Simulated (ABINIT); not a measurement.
Two runs on AgCl (Fm-3m).

```cif
data_structure
_symmetry_space_group_name_H-M 'P 1'
_symmetry_Int_Tables_number 1
_cell_length_a 3.9577
_cell_length_b 3.9577
_cell_length_c 3.9577
_cell_angle_alpha 60.000
_cell_angle_beta 60.000
_cell_angle_gamma 60.000
_cell_volume 43.83
loop_
_atom_site_label
_atom_site_type_symbol
_atom_site_fract_x
_atom_site_fract_y
_atom_site_fract_z
_atom_site_occupancy
Ag1 Ag 0.00000 0.00000 0.00000 1
Cl2 Cl 0.50000 0.50000 0.50000 1
```

 The runs that relaxed it are not among those shown.

The first (ABINIT, G0W0 on PBE, norm-conserving files, 4×4×4 mesh, 127 bands, screening to 163.3 eV, Godby-Needs plasmon pole) moved the gap on the mesh from 0.92 eV to 2.16 eV.

**Question.** What gap does the second give (ABINIT, evGW0 on PBE, norm-conserving files, 4×4×4 mesh, 127 bands, screening to 163.3 eV, Godby-Needs plasmon pole, carried to self-consistency)?

2.38 eV, that is +0.22 eV from the first. Updating the levels in G widens the gap a little.

The 4×4×4 mesh is coarse for this cell, which bears on the long-range parts of exchange and screening.

A d shell, filled or nearly so, lies near the gap. One-shot GW converges very slowly in bands there, not always from below, and on a semilocal start the gap tends to come out low; starts rich in exact exchange can overshoot instead.

Measured cost of this study's runs, whether or not they are used above (ABINIT, PBE, AgCl, 2 atoms, cutoff 37 Ha), all on 4 MPI ranks of Arm Neoverse V1, shared host:

| run | k-mesh | bands | screening cutoff | frequencies | runs | wall time |
| --- | --- | --- | --- | --- | --- | --- |
| SCF | 6×6×6 | – | – | – | 1 | 13 s |
| states at fixed density | 4×4×4 | 135 | – | – | 1 | 56 s |
| screening | 4×4×4 | 127 | 6 Ha | plasmon pole | 1 | 37 s |
| G0W0 self-energy | 4×4×4 | 127 | 6 Ha | plasmon pole | 1 | 9.6 s |
| evGW0 self-energy, one cycle | 4×4×4 | 127 | 6 Ha | plasmon pole | 3 | 2.6 min each |

Each time is that of one step. Some steps read the files of earlier runs, which need not all be listed here.

[Paths, hosts, dates, memory and timing lines, banners, echoed tables and standing remarks are left out of the program output.]

[Logs are printed without paths, hosts, clocks, repeated set-up lines and the standing remarks that a program may print on its own settings, such as how far it seeks lower states.]

[Runs of the session that timed out or met a known fault of the program may be left out.]

[Hosts, paths, dates, database ids (printed as entryN), source tags and the programs' standing remarks are cut or masked in the printed files.]

[G0W0 gaps are taken among the corrected bands and points alone; a level outside them can change the order at an edge.]

[Where the unnamed code stands beside ABINIT at settings called matched, ABINIT's density can come from a denser mesh and the files from another edition; pairs whose starting gaps differed by over 0.03 eV were left out, so agreement reads better than it is.]
